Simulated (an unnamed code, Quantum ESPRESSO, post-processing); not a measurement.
# Tuning the work function of Au(111), part 9 of 9

Aim: how a monolayer of each of several elements shifts the work function of Au(111).

Quantum ESPRESSO 7.5; plane-wave DFT, PBE, GBRV ultrasoft pseudopotentials; geometry by the unnamed code with PAW datasets.

So far. Step 12 (SCF with pw.x, I overlayer): The covered face stands at 3.99 eV against 5.33 eV when clean. Step 12 (SCF with pw.x, I overlayer): Inside the slab this potential holds the local part of the pseudopotentials, which can be repulsive at the nuclei; only its value in the vacuum has a meaning of its own.

## (13) Projected density of states, I overlayer

I.pdos.in

```
&projwfc
  prefix = 'I.esm'
  outdir = './out'
  filpdos = 'I.pdos'
  Emin = -12.6
  Emax = -0.6
  DeltaE = 0.1
  ngauss = 0
  degauss = 0.01
/
```

Launch:

```sh
$ OMP_NUM_THREADS=1 mpirun -n 4 projwfc.x -in I.pdos.in > I.pdos.out
```

Log:

```text
[banner, memory and clock lines left out]
Program PROJWFC v.7.5 starts

          URL

     ./out/I.esm.save/

     IMPORTANT: XC functional enforced from input :
     Exchange-correlation= PBE
                           (   1   4   3   4   0   0   0)
     Any further DFT definition will be discarded
     Please, verify this is what you really want

     Check: negative core charge=   -0.000005

     negative rho (up, down):  5.983E-05 0.000E+00

     Gaussian broadening (read from input): ngauss,degauss=   0    0.010000

     Calling projwave ....
     one sub-group per band group will be used

     linear algebra parallelized on   4 procs

  Problem Sizes
  natomwfc =           49
  nx       =           25
  nbnd     =           37
  nkstot   =           19
  npwx     =         1511
  nkb      =          143

     Atomic states used for projection
     (read from pseudopotential files):

     state #   1: atom   1 (Au ), wfc  1 (l=2 m= 1)
     state #   2: atom   1 (Au ), wfc  1 (l=2 m= 2)
     state #   3: atom   1 (Au ), wfc  1 (l=2 m= 3)
     state #   4: atom   1 (Au ), wfc  1 (l=2 m= 4)
     state #   5: atom   1 (Au ), wfc  1 (l=2 m= 5)
     state #   6: atom   1 (Au ), wfc  2 (l=0 m= 1)
     state #   7: atom   1 (Au ), wfc  3 (l=1 m= 1)
     state #   8: atom   1 (Au ), wfc  3 (l=1 m= 2)
     state #   9: atom   1 (Au ), wfc  3 (l=1 m= 3)
     state #  10: atom   2 (Au ), wfc  1 (l=2 m= 1)
     state #  11: atom   2 (Au ), wfc  1 (l=2 m= 2)
     state #  12: atom   2 (Au ), wfc  1 (l=2 m= 3)
     state #  13: atom   2 (Au ), wfc  1 (l=2 m= 4)
     state #  14: atom   2 (Au ), wfc  1 (l=2 m= 5)
     state #  15: atom   2 (Au ), wfc  2 (l=0 m= 1)
     state #  16: atom   2 (Au ), wfc  3 (l=1 m= 1)
     state #  17: atom   2 (Au ), wfc  3 (l=1 m= 2)
     state #  18: atom   2 (Au ), wfc  3 (l=1 m= 3)
     state #  19: atom   3 (Au ), wfc  1 (l=2 m= 1)
     state #  20: atom   3 (Au ), wfc  1 (l=2 m= 2)
     state #  21: atom   3 (Au ), wfc  1 (l=2 m= 3)
     state #  22: atom   3 (Au ), wfc  1 (l=2 m= 4)
     state #  23: atom   3 (Au ), wfc  1 (l=2 m= 5)
     state #  24: atom   3 (Au ), wfc  2 (l=0 m= 1)
     state #  25: atom   3 (Au ), wfc  3 (l=1 m= 1)
     state #  26: atom   3 (Au ), wfc  3 (l=1 m= 2)
     state #  27: atom   3 (Au ), wfc  3 (l=1 m= 3)
     state #  28: atom   4 (Au ), wfc  1 (l=2 m= 1)
     state #  29: atom   4 (Au ), wfc  1 (l=2 m= 2)
     state #  30: atom   4 (Au ), wfc  1 (l=2 m= 3)
     state #  31: atom   4 (Au ), wfc  1 (l=2 m= 4)
     state #  32: atom   4 (Au ), wfc  1 (l=2 m= 5)
     state #  33: atom   4 (Au ), wfc  2 (l=0 m= 1)
     state #  34: atom   4 (Au ), wfc  3 (l=1 m= 1)
     state #  35: atom   4 (Au ), wfc  3 (l=1 m= 2)
     state #  36: atom   4 (Au ), wfc  3 (l=1 m= 3)
     state #  37: atom   5 (Au ), wfc  1 (l=2 m= 1)
     state #  38: atom   5 (Au ), wfc  1 (l=2 m= 2)
     state #  39: atom   5 (Au ), wfc  1 (l=2 m= 3)
     state #  40: atom   5 (Au ), wfc  1 (l=2 m= 4)
     state #  41: atom   5 (Au ), wfc  1 (l=2 m= 5)
     state #  42: atom   5 (Au ), wfc  2 (l=0 m= 1)
     state #  43: atom   5 (Au ), wfc  3 (l=1 m= 1)
     state #  44: atom   5 (Au ), wfc  3 (l=1 m= 2)
     state #  45: atom   5 (Au ), wfc  3 (l=1 m= 3)
     state #  46: atom   6 (I  ), wfc  1 (l=0 m= 1)
     state #  47: atom   6 (I  ), wfc  2 (l=1 m= 1)
     state #  48: atom   6 (I  ), wfc  2 (l=1 m= 2)
     state #  49: atom   6 (I  ), wfc  2 (l=1 m= 3)

[... projections of each state ...]
Lowdin Charges:

     Atom #   1: total charge =  10.9772, s =  0.5141,
     Atom #   1: total charge =  10.9772, p =  0.8094, pz=  0.1711, px=  0.3191, py=  0.3191,
     Atom #   1: total charge =  10.9772, d =  9.6537, dz2=  1.9383, dxz=  1.9476, dyz=  1.9476, dx2-y2=  1.9101, dxy=  1.9101,
     Atom #   2: total charge =  10.9975, s =  0.4065,
     Atom #   2: total charge =  10.9975, p =  0.9551, pz=  0.3292, px=  0.3129, py=  0.3129,
     Atom #   2: total charge =  10.9975, d =  9.6359, dz2=  1.9032, dxz=  1.9466, dyz=  1.9466, dx2-y2=  1.9197, dxy=  1.9197,
     Atom #   3: total charge =  11.0024, s =  0.4061,
     Atom #   3: total charge =  11.0024, p =  0.9639, pz=  0.3167, px=  0.3236, py=  0.3236,
     Atom #   3: total charge =  11.0024, d =  9.6324, dz2=  1.9018, dxz=  1.9452, dyz=  1.9452, dx2-y2=  1.9202, dxy=  1.9202,
     Atom #   4: total charge =  10.9893, s =  0.4197,
     Atom #   4: total charge =  10.9893, p =  0.9313, pz=  0.3070, px=  0.3122, py=  0.3122,
     Atom #   4: total charge =  10.9893, d =  9.6384, dz2=  1.9062, dxz=  1.9521, dyz=  1.9521, dx2-y2=  1.9140, dxy=  1.9140,
     Atom #   5: total charge =  11.0903, s =  0.5230,
     Atom #   5: total charge =  11.0903, p =  0.9069, pz=  0.2302, px=  0.3383, py=  0.3383,
     Atom #   5: total charge =  11.0903, d =  9.6604, dz2=  1.9367, dxz=  1.9550, dyz=  1.9550, dx2-y2=  1.9068, dxy=  1.9068,
     Atom #   6: total charge =   6.7997, s =  1.9535,
     Atom #   6: total charge =   6.7997, p =  4.8461, pz=  1.9402, px=  1.4529, py=  1.4529,
     Atom #   6: total charge =   6.7997, d =  0.0000, dz2=  0.0000, dxz=  0.0000, dyz=  0.0000, dx2-y2=  0.0000, dxy=  0.0000,
     Spilling Parameter:   0.0023

Note: The following floating-point exceptions are signalling: IEEE_DIVIDE_BY_ZERO IEEE_UNDERFLOW_FLAG IEEE_DENORMAL
Note: The following floating-point exceptions are signalling: IEEE_DIVIDE_BY_ZERO IEEE_UNDERFLOW_FLAG IEEE_DENORMAL
Note: The following floating-point exceptions are signalling: IEEE_DIVIDE_BY_ZERO IEEE_UNDERFLOW_FLAG IEEE_DENORMAL
Note: The following floating-point exceptions are signalling: IEEE_DIVIDE_BY_ZERO IEEE_UNDERFLOW_FLAG IEEE_DENORMAL
```

Read from the output:

* spilling of the projection: 0.0023

Projected DOS an atom over height of the atomic layer and energy from the Fermi level. Columns are the atomic layers from the bottom up.

Ten even steps from '0' (0.07 states/eV) to '9' (3.25 states/eV), each cell a mean:
```
101010
100011
000000
011001
000010
000001
111010
555552
876693
754691
846573
755681
957681
687862
567651
344532
344641
365410
144201
021100
000002
000000
```
Columns: height of the atomic layer (Å) from -6.88 to 6.88 (not evenly spaced); rows upwards: energy from the Fermi level (eV) from -8.00 to 1.40.

The atomic orbitals miss 0.2 % of the occupied states; for empty states the projections can miss much more.

## (14) The series side by side

Against the clean face, with Pauling's electronegativity for orientation:

```csv
overlayer,electronegativity,height over the top plane (Å),change of work function (eV),step from the unnamed code's dipole (eV)
Cl,3.16,2.53,+1.37,+1.37
Br,2.96,3.74,+0.61,+0.63
I,2.66,4.06,-1.34,-1.28
```

All levels:

```csv
level,covered face (eV),bare face (eV),"unnamed code, covered face (eV)",dipole by the unnamed code (e Å)
clean,5.335,5.217,5.306,-0.004509
Cl,6.706,5.196,6.671,-0.0589
Br,5.947,5.249,5.94,-0.02945
I,3.994,5.206,4.026,0.0465
```

## (15) A check by hand

Under Cl the faces differ by +1.51 eV. By the Helmholtz relation p = −Δφ A/180.95 = -0.0601 e Å a cell, or -0.29 D; the unnamed code's dipole is -0.0589 e Å.

## (16) What came out

- work function of the clean face: 5.33 eV
- change under Cl: +1.37 eV
- change under Br: +0.61 eV
- change under I: -1.34 eV

What this shows: On a clean face of 5.33 eV the changes run from -1.34 eV (I) to +1.37 eV (Cl) (PBE, GBRV ultrasoft). The changes follow electronegativity: the more electronegative the overlayer, the higher the work function. Of 4 overlayers planned, 3 are shown; the others were not run or did not converge. I lowers the work function although electronegative. The bare face moves by 0.05 eV over the row; it should not move at all, so the changes above are uncertain by about as much. Full 1×1 monolayers on one site are model structures; at this coverage neighbours depolarise each other, and real layers may take other sites or reconstruct. The upper layers were relaxed under PBE at the tabulated lattice constant. Spin-orbit coupling is left out; depending on the atoms that carry the levels of interest, it can split and shift them by tenths of an eV to an eV or more.

Calculation against experiment:

| quantity | measured | PBE, GBRV ultrasoft, clean |
| --- | --- | --- |
| work function (clean (111) face, which reconstructs) (eV) | 5.33 | 5.33 (+0.00 eV) |

Measured values from arxiv:1702.08515 (2017).

How well it matches: The work function is off by +0.00 eV: good agreement. The grades are ours: good and fair within 3 and 7 % for the work function. Other measurements of the same face can differ from the value quoted by 0.1 to 0.2 eV.

[Logs are printed without paths, hosts, clocks, repeated set-up lines and the standing remarks that a program may print on its own settings, such as how far it seeks lower states.]

[Hosts, paths, dates, database ids (printed as entryN), source tags and the programs' standing remarks are cut or masked in the printed files.]

[Maps of the electrostatic potential energy from the unnamed code leave out the sawtooth potential of an applied field or a dipole correction, so their vacuum need not be flat; planar profiles and work functions include it.]
